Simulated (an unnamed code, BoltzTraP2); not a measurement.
# Band extrema and thermoelectric coefficients of NaCoO2, part 2 of 4

Aim: where do the bands of NaCoO2 have their extrema, how heavy are electrons and holes, and what Seebeck coefficient follows?

unnamed code; DFT PBEsol, scalar-relativistic, plane waves, PAW.

So far, gap on the ground-state mesh (eV): step 2 (a first look on a coarse mesh) 0.639; step 3 (relaxing cell and atoms) 0.910.

## Step 4: Relaxation

Band edges move by tens of meV for each per cent of volume, so cell and ions are relaxed before anything is read from the bands.

Contents of input.yaml:

```yaml
crystal:
  lattice:
    - [1.4364440261, 0.8293313451, 5.2580198891]
    - [-1.4364440261, 0.8293313451, 5.2580198891]
    - [0.0, -1.6586626903, 5.2580198891]
  atoms:
    - { symbol: Na, position: [0.8303787558, 0.8303787558, 0.8303787558] }
    - { symbol: Co, position: [0.0008842174, 0.0008842174, 0.0008842174] }
    - { symbol: O, position: [0.6054928623, 0.6054928623, 0.6054928623] }
    - { symbol: O, position: [0.3956001645, 0.3956001645, 0.3956001645] }
kpoints:
  mp_grid: { grid: [12, 12, 12] }
hamiltonian:
  xc: pbesol
scf:
  occupations: { method: gaussian, width: 0.02 }
output:
  forces: true
  stress: true
  eigenvalues: true
  write_density: true
  write_potential: true
  elf: true
  volumetric_format: npy
relax:
  adjacent_minimum: "off"
  f_tol: 0.005
  max_steps: 80
  cell: { stress_tol: 0.05 }
```

On the command line:

```sh
dft run input.yaml --threads 2 --pin off --max-ram 5120MiB --backend cpu --events-out ev --progress --plain --runs-dir out
```

Numbers of over 12 decimals in the logs are rounded to 6 here.

The log of the run:

```text
[...]
Crystal: 4 atoms, lattice volume = 37.583 Å³
Basis set: ecut = 420 eV, 743 PW (Γ), FFT grids on a1−a2, a2, −a2+a3, exchange–correlation on 40×80×40 points (8 copies of the dense FFT grid, shifted against one another)
Bands: 23, of which v1, the nominal top of the filled ones, is band 19 counted from 1 (18 counted from 0)
Symmetry: 6 space group operations
[...]
k-points: 189 of 1728 (time reversal used)
[...]
SCF iter   1: F=—  HF=-7690.785801 eV  |F-HF|=—  |Δ(HF+E_count)|=         —  Δρ=1.70e-2  dr2=7.84e-2  ethr=1.77e-3  ⟨swp⟩=5.3  Hψ=16922  notcnv=0
[...]
SCF iter   9: F=-7690.763455 eV  HF=-7690.763455 eV  |F-HF|=1.67e-9  |Δ(HF+E_count)|=   4.30e-9  Δρ=3.48e-6  dr2=3.26e-9  ethr=1.41e-10  ⟨swp⟩=6.2  Hψ=25115  notcnv=0
SCF 1 converged in 9 iterations: F = -7690.763455 eV  dr2 = 3.26e-9
[...]
relax step   1: F+E_penalty+E_count = -7690.76345499 eV  Δ(F+E_penalty+E_count) = +0.000e0 eV  max|allowed force component| = 2.811e-3 eV/Å  Δτ_max = 0.0000 Å  P = -0.010 GPa  Ω = 37.583 Å³  (9 SCF iters, dr2 threshold 1.00e-7 eV, accepted)
[...]
SCF iter   6: F=-7690.763455 eV  HF=-7690.763455 eV  |F-HF|=3.46e-11  |Δ(HF+E_count)|=  2.82e-11  Δρ=3.52e-7  dr2=3.91e-11  ethr=1.00e-12  ⟨swp⟩=4.9  Hψ=21203  notcnv=0
SCF 2 converged in 6 iterations: F = -7690.763455 eV  dr2 = 3.91e-11
relax step   2: F+E_penalty+E_count = -7690.76345499 eV  Δ(F+E_penalty+E_count) = -2.089e-9 eV  max|allowed force component| = 2.787e-3 eV/Å  Δτ_max = 0.0000 Å  P = -0.010 GPa  Ω = 37.583 Å³  stress off target by 1.83e-2 GPa  SCF on the basis re-selected at this cell (its energy is not comparable with the rows above)  (6 SCF iters)
basis re-selected at this cell: Δ(F+E_penalty+E_count) = -2.089e-9 eV, ΔP = -0.000 GPa vs the last step (what re-selecting the basis moved, of the pressure what is left beyond the Pulay correction that the steps carried, after the strain that the cell walked since its last selection, with what the two solves' SCF thresholds leave and, on support functions, any second-order correction that the steps lacked; it is no m [...]
SCF converged after 6 iterations
Free energy (F): -7690.763455 eV
[...]
Internal energy: -7690.763455 eV  (E = F + TS)
E sigma→0 (E₀):  -7690.763455 eV
Fermi energy:    11.445538 eV
[...]
--- Forces (eV/Å), atoms counted from 1 ---
  atom   1  Na     0.00000000     0.00000000    -0.00013543
  atom   2  Co     0.00000000     0.00000000    -0.00243042
  atom   3  O      0.00000000     0.00000000    -0.00021743
  atom   4  O     -0.00000000    -0.00000000     0.00278771
  max |Σ_I F_I| component: 4.43e-6 eV/Å
--- Stress (GPa, compression-positive) ---
       -0.018275      -0.000000      -0.000000
       -0.000000      -0.018275      -0.000000
       -0.000000      -0.000000       0.005888
  P = ⅓ Tr σ = -0.0102 GPa (-0.102 kbar)
--- Band table (eV; the first three rows and the last of 189) ---
  k-point 0: bands = [... 15 lower, 8.6757, 9.7969, 9.7969, 10.7148, 13.0801, 13.0801, 14.3176, 19.0906]
  k-point 1: bands = [... 15 lower, 8.4962, 9.9397, 10.0087, 10.7472, 12.8738, 13.0281, 14.6153, 19.4165]
  k-point 2: bands = [... 15 lower, 8.6613, 10.0551, 10.3353, 10.8027, 12.4651, 12.9162, 15.3145, 20.1817]
  k-point 188: bands = [... 15 lower, 8.7028, 9.7954, 9.7954, 10.9438, 13.0517, 13.0517, 15.8817, 17.8512]
--- Relaxed structure (1 steps of the walk, 1 accepted, 1 SCFs on fresh bases) ---
[...]
cell:  # Å, volume = 37.5829 Å³
    - [1.436444, 0.829331, 5.258020]
    - [-1.436444, 0.829331, 5.258020]
    - [0.0, -1.658663, 5.258020]
  atoms:
    - { symbol: Na, position: [0.830379, 0.830379, 0.830379] }
    - { symbol: Co, position: [0.000884217, 0.000884217, 0.000884217] }
    - { symbol: O, position: [0.605493, 0.605493, 0.6054928623] }
    - { symbol: O, position: [0.395600, 0.395600, 0.395600] }
```

It took 14 s on 2 threads of Intel Xeon Platinum 8488C (Sapphire Rapids), shared host; peak memory 0.55 GiB.

Little changed from the start: no atom moved by 0.005 Å and no cell edge by 0.1 %.

Numbers from this step:

| Property | Result |
| --- | --- |
| free energy | -7690.7635 eV |
| pressure | -0.01022 GPa |
| VBM k | 0.3333, -0.5, -0.5 |
| CBM k | 0.1667, 0.4167, 0.4167 |
| gap on the ground-state mesh | 0.8306 eV |
| direct gap on the ground-state mesh | 0.8927 eV |

ELF in the ac plane of the conventional cell at fractional y = 0.000, with atoms of Na and Co and O within 0.2 Å of it. It is the smooth field of the valence electrons, not physical close to the nuclei.

Ten even steps from '0' (0.01) to '9' (0.84), each cell a mean:
```
87422233322357
21123567653111
11101244421111
45641000002555
55531001001455
11012456532001
00013566643100
21111122211111
77753212124677
67996311147987
99863100014789
22100112100012
44210011100134
99974200125899
57886311137986
66542112112466
00112233221100
00024567653100
00011233321000
00000011100000
00000011100000
11112344432110
32123566642123
99631122212479
```
Columns run along a (2.9 Å), rows up along c (15.8 Å), edges of the conventional cell, whose origin can differ from the input's. Atoms in or near the plane, at fractional coordinates: Na at (0.00, 0.83), Co at (0.00, 0.00), O at (0.00, 0.61), O at (0.00, 0.40).

Electrostatic potential energy in the ac plane of the conventional cell at fractional y = 0.000, with atoms of Na and Co and O within 0.2 Å of it. With pseudopotentials it is smooth inside the atoms' cores, unlike the true potential.

Ten even steps from '0' (-44 eV) to '9' (14 eV), each cell a mean:
```
11257999997421
88999999999998
88999999999998
01378999998631
12478999998642
99999999999999
99999999999999
99998877789999
45789888889865
01379999999631
78999999999988
99999888899999
99999988899999
56799999999876
01369999999521
77898877789987
99999887889999
99999999999999
99999999999999
99999988899999
99999988899999
99999999999999
67789999999877
00137899986300
```
Columns run along a (2.9 Å; values clipped at the 3rd and 97th percentile), rows up along c (15.8 Å), edges of the conventional cell, whose origin can differ from the input's. Atoms in or near the plane, at fractional coordinates: Na at (0.00, 0.83), Co at (0.00, 0.00), O at (0.00, 0.61), O at (0.00, 0.40).

Valence density in the ac plane of the conventional cell at fractional y = 0.000, with atoms of Na and Co and O within 0.2 Å of it. It is the smooth field of the valence electrons, not physical close to the nuclei.

Values in e/Å³, 24 rows by 14 columns, each cell a mean:
```
17 11  5  2  1  0  0  0  0  0  1  2  6 13
 0  0  0  0  0  0  1  1  0  0  0  0  0  0
 0  0  0  0  0  0  0  0  0  0  0  0  0  0
12  9  4  1  0  0  0  0  0  0  0  2  5 10
10  8  4  1  0  0  0  0  0  0  0  1  4  8
 0  0  0  0  0  0  0  0  0  0  0  0  0  0
 0  0  0  0  0  1  1  1  1  0  0  0  0  0
 0  0  0  0  0  1  1  1  1  1  0  0  0  0
 3  2  2  1  1  0  1  1  1  0  1  1  2  2
 7  5  3  1  1  0  0  0  0  0  1  2  4  6
 1  1  1  0  0  0  0  0  0  0  0  0  1  1
 0  0  0  0  0  0  0  0  0  0  0  0  0  0
 0  0  0  0  0  0  0  0  0  0  0  0  0  0
 3  2  1  1  0  0  0  0  0  0  0  1  2  2
 7  6  3  1  1  0  0  0  0  0  1  2  4  6
 1  1  1  1  0  1  1  1  1  0  0  1  1  1
 0  0  0  0  0  1  1  1  1  0  0  0  0  0
 0  0  0  0  0  0  1  1  1  0  0  0  0  0
 0  0  0  0  0  0  0  0  0  0  0  0  0  0
 0  0  0  0  0  0  0  0  0  0  0  0  0  0
 0  0  0  0  0  0  0  0  0  0  0  0  0  0
 0  0  0  0  0  0  0  0  0  0  0  0  0  0
 1  1  1  0  0  0  1  1  1  0  0  0  1  1
32 21  8  2  1  0  0  0  0  0  1  3 10 24
```
Columns run along a (2.9 Å), rows up along c (15.8 Å), edges of the conventional cell, whose origin can differ from the input's. Atoms in or near the plane, at fractional coordinates: Na at (0.00, 0.83), Co at (0.00, 0.00), O at (0.00, 0.61), O at (0.00, 0.40).

## Step 5: Tighter thresholds

The runs that follow take small differences, which need a base closer to rest than an ordinary relaxation gives.

input.yaml, as its differences from that of step 4:

```diff
@@ -15,3 +15,3 @@
 scf:
-  occupations: { method: gaussian, width: 0.02 }
+  occupations: { method: fixed }
 output:
@@ -26,4 +26,4 @@
   adjacent_minimum: "off"
-  f_tol: 0.005
-  max_steps: 80
-  cell: { stress_tol: 0.05 }
+  f_tol: 0.001
+  max_steps: 60
+  cell: { stress_tol: 0.01 }
```

The log of the run:

```text
[...]
Crystal: 4 atoms, lattice volume = 37.583 Å³
Basis set: ecut = 420 eV, 743 PW (Γ), FFT grids on a1−a2, a2, −a2+a3, exchange–correlation on 40×80×40 points (8 copies of the dense FFT grid, shifted against one another)
Bands: 23, of which v1, the nominal top of the filled ones, is band 19 counted from 1 (18 counted from 0)
Symmetry: 6 space group operations
[...]
k-points: 189 of 1728 (time reversal used)
[...]
SCF iter   1: F=—  HF=-7690.785826 eV  |F-HF|=—  |Δ(HF+E_count)|=         —  Δρ=1.70e-2  dr2=7.84e-2  ethr=1.77e-3  ⟨swp⟩=4.0  Hψ=14317  notcnv=0  defer=377
[...]
SCF iter   8: F=-7690.763455 eV  HF=-7690.763455 eV  |F-HF|=3.38e-8  |Δ(HF+E_count)|=   3.72e-9  Δρ=1.43e-5  dr2=5.17e-8  ethr=2.63e-10  ⟨swp⟩=9.0  Hψ=32120  notcnv=0
SCF 1 converged in 8 iterations: F = -7690.763455 eV  dr2 = 5.17e-8
[...]
relax step   1: F+E_penalty+E_count = -7690.76345496 eV  Δ(F+E_penalty+E_count) = +0.000e0 eV  max|allowed force component| = 2.930e-3 eV/Å  Δτ_max = 0.0000 Å  P = -0.009 GPa  Ω = 37.583 Å³  (8 SCF iters, dr2 threshold 1.00e-7 eV, accepted)
Crystal: 4 atoms, lattice volume = 37.581 Å³
[...]
SCF iter   4: F=-7690.763465 eV  HF=-7690.763465 eV  |F-HF|=4.05e-10  |Δ(HF+E_count)|=   3.59e-9  Δρ=3.58e-6  dr2=9.82e-10  ethr=2.97e-12  ⟨swp⟩=7.0  Hψ=27935  notcnv=0
SCF 2 converged in 4 iterations: F = -7690.763465 eV  dr2 = 9.82e-10
relax step   2: F+E_penalty+E_count = -7690.76346484 eV  Δ(F+E_penalty+E_count) = -9.882e-6 eV  max|allowed force component| = 1.597e-3 eV/Å  Δτ_max = 0.0001 Å  P = -0.006 GPa  Ω = 37.581 Å³  energy of the carried Pulay correction = +9.430e-6 eV  (4 SCF iters, dr2 threshold 1.13e-9 eV, accepted)
Crystal: 4 atoms, lattice volume = 37.579 Å³
[...]
SCF iter   6: F=-7690.763476 eV  HF=-7690.763476 eV  |F-HF|=5.46e-12  |Δ(HF+E_count)|=  3.18e-11  Δρ=5.56e-7  dr2=2.70e-11  ethr=1.00e-12  ⟨swp⟩=6.0  Hψ=25078  notcnv=0
SCF 3 converged in 6 iterations: F = -7690.763476 eV  dr2 = 2.70e-11
relax step   3: F+E_penalty+E_count = -7690.76347645 eV  Δ(F+E_penalty+E_count) = -1.161e-5 eV  max|allowed force component| = 2.829e-4 eV/Å  Δτ_max = 0.0001 Å  P = +0.001 GPa  Ω = 37.579 Å³  energy of the carried Pulay correction = +2.088e-5 eV  (6 SCF iters, dr2 threshold 2.54e-10 eV, accepted)
[...]
relax step   4: F+E_penalty+E_count = -7690.76345793 eV  Δ(F+E_penalty+E_count) = +1.853e-5 eV  max|allowed force component| = 2.958e-4 eV/Å  Δτ_max = 0.0000 Å  P = -0.000 GPa  Ω = 37.579 Å³  stress off target by 2.82e-2 GPa  SCF on the basis re-selected at this cell (its energy is not comparable with the rows above)  (7 SCF iters)
[...]
relax step   5: F+E_penalty+E_count = -7690.76345497 eV  Δ(F+E_penalty+E_count) = +2.959e-6 eV  max|allowed force component| = 4.637e-4 eV/Å  Δτ_max = 0.0000 Å  P = +0.002 GPa  Ω = 37.579 Å³  energy of the carried Pulay correction = -3.545e-6 eV  (5 SCF iters, dr2 threshold 1.99e-9 eV, accepted)
[...]
SCF iter   7: F=-7690.763443 eV  HF=-7690.763443 eV  |F-HF|=9.09e-13  |Δ(HF+E_count)|=    0.00e0  Δρ=4.81e-8  dr2=5.09e-13  ethr=1.00e-12  ⟨swp⟩=7.3  Hψ=21762  notcnv=0
SCF 6 converged in 7 iterations: F = -7690.763443 eV  dr2 = 5.09e-13
relax step   6: F+E_penalty+E_count = -7690.76344324 eV  Δ(F+E_penalty+E_count) = +1.173e-5 eV  max|allowed force component| = 4.748e-4 eV/Å  Δτ_max = 0.0000 Å  P = +0.002 GPa  Ω = 37.579 Å³  stress off target by 6.13e-3 GPa  SCF on the basis re-selected at this cell (its energy is not comparable with the rows above)  (7 SCF iters)
[...]
SCF converged after 7 iterations
Free energy (F): -7690.763443 eV
[...]
Internal energy: -7690.763443 eV  (E = F + TS)
E sigma→0 (E₀):  -7690.763443 eV
Fermi energy:    11.031621 eV
[...]
--- Forces (eV/Å), atoms counted from 1 ---
  atom   1  Na     0.00000000     0.00000000    -0.00012530
  atom   2  Co    -0.00000000     0.00000000    -0.00016557
  atom   3  O      0.00000000     0.00000000    -0.00018355
  atom   4  O     -0.00000000    -0.00000000     0.00047496
  max |Σ_I F_I| component: 5.31e-7 eV/Å
--- Stress (GPa, compression-positive) ---
       -0.000230       0.000000      -0.000000
        0.000000      -0.000230      -0.000000
       -0.000000      -0.000000       0.006128
  P = ⅓ Tr σ = 0.0019 GPa (0.019 kbar)
--- Band table (eV; the first three rows and the last of 189) ---
  k-point 0: bands = [... 15 lower, 8.6773, 9.7984, 9.7984, 10.7159, 13.0815, 13.0815, 14.3200, 19.0929]
  k-point 1: bands = [... 15 lower, 8.4974, 9.9411, 10.0102, 10.7483, 12.8752, 13.0295, 14.6178, 19.4189]
  k-point 2: bands = [... 15 lower, 8.6624, 10.0565, 10.3368, 10.8040, 12.4666, 12.9176, 15.3170, 20.1843]
  k-point 188: bands = [... 15 lower, 8.7044, 9.7969, 9.7969, 10.9451, 13.0531, 13.0531, 15.8841, 17.8534]
--- Relaxed structure (4 steps of the walk, 4 accepted, 2 SCFs on fresh bases) ---
[...]
cell:  # Å, volume = 37.5791 Å³
    - [1.436363, 0.829285, 5.258079]
    - [-1.436363, 0.829285, 5.258079]
    - [0, -1.658569, 5.258079]
  atoms:
    - { symbol: Na, position: [0.830379, 0.830379, 0.830379] }
    - { symbol: Co, position: [0.000879963, 0.000879963, 0.000879963] }
    - { symbol: O, position: [0.605488, 0.605488, 0.605488] }
    - { symbol: O, position: [0.395609, 0.395609, 0.395609] }
```

Run time: 35 s. Hardware: 2 threads; peak memory 0.55 GiB.

Little changed from the start: no atom moved by 0.005 Å and no cell edge by 0.1 %.

This step gave:

- free energy: -7690.7634 eV
- pressure: 0.001889 GPa
- volume per atom: 9.395 Å³
- gap on the ground-state mesh: 0.8308 eV

Valence density in the ac plane of the conventional cell at fractional y = 0.000, with atoms of Na and Co and O within 0.2 Å of it. It is the smooth field of the valence electrons, not physical close to the nuclei.

Ten steps, logarithmic in the rise over the least value, from '0' (0 e/Å³) to '9' (32 e/Å³), each cell a mean:
```
87532111112468
11111112111111
11000000000001
77530000001367
76520000001357
00000111110000
00001122211000
11111222221111
44322122112234
66532100012456
33210000001123
00000000000000
00000000000000
44321000001234
66532111112456
33221222211223
00011222211100
00001122211000
00000011000000
00000000000000
00000000000000
00000111110000
33211122211123
99742111112579
```
Columns run along a (2.9 Å), rows up along c (15.8 Å), edges of the conventional cell, whose origin can differ from the input's. Atoms in or near the plane, at fractional coordinates: Na at (0.00, 0.83), Co at (0.00, 0.00), O at (0.00, 0.61), O at (0.00, 0.40).

Electrostatic potential energy in the ac plane of the conventional cell at fractional y = 0.000, with atoms of Na and Co and O within 0.2 Å of it. With pseudopotentials it is smooth inside the atoms' cores, unlike the true potential.

Ten even steps from '0' (-44 eV) to '9' (14 eV), each cell a mean:
```
11257999997421
88999999999998
88999999999998
01378999998631
12478999998642
99999999999999
99999999999999
99998877789999
45789888889865
01379999999631
78999999999988
99999888899999
99999988899999
56799999999876
01369999999521
77898877789987
99999887889999
99999999999999
99999999999999
99999988899999
99999988899999
99999999999999
67789999999877
00137899986300
```
Columns run along a (2.9 Å; values clipped at the 3rd and 97th percentile), rows up along c (15.8 Å), edges of the conventional cell, whose origin can differ from the input's. Atoms in or near the plane, at fractional coordinates: Na at (0.00, 0.83), Co at (0.00, 0.00), O at (0.00, 0.61), O at (0.00, 0.40).

ELF in the ac plane of the conventional cell at fractional y = 0.000, with atoms of Na and Co and O within 0.2 Å of it. It is the smooth field of the valence electrons, not physical close to the nuclei.

Ten even steps from '_' (0.01) to '@' (0.84), each cell a mean:
```
%%##==::::::------::::--++##
::....::--++**##**++--......
......__..::======::........
==++**==..__________::++++++
++++++--..____..____..==++++
....__..::==++**++--::____..
______..--++******==--..____
::..........::::::..........
######++--::..::..::==**####
**##@@@@**--......==##@@%%##
@@@@%%**--..______..==##%%@@
::::..____....::..______..::
====::..____......____..--==
@@@@@@##==::____..::++%%@@@@
++##%%%%**--......--##@@%%**
****++==::....::....::==****
____....::::----::::....____
______::==++**##**++--..____
______....::------::..______
____________......__________
____________......__________
........::--======--::....__
--::..::--++******==::..::--
@@@@**--....::::::..::==##@@
```
Columns run along a (2.9 Å), rows up along c (15.8 Å), edges of the conventional cell, whose origin can differ from the input's. Atoms in or near the plane, at fractional coordinates: Na at (0.00, 0.83), Co at (0.00, 0.00), O at (0.00, 0.61), O at (0.00, 0.40).

(Continued in part 3 of 4.)

[Launcher and loader lines and one remark on files are left out of these logs.]

[Logs are printed without paths, hosts, clocks, repeated set-up lines and the standing remarks that a program may print on its own settings, such as how far it seeks lower states.]

[Hosts, paths, dates, database ids (printed as entryN), source tags and the programs' standing remarks are cut or masked in the printed files.]
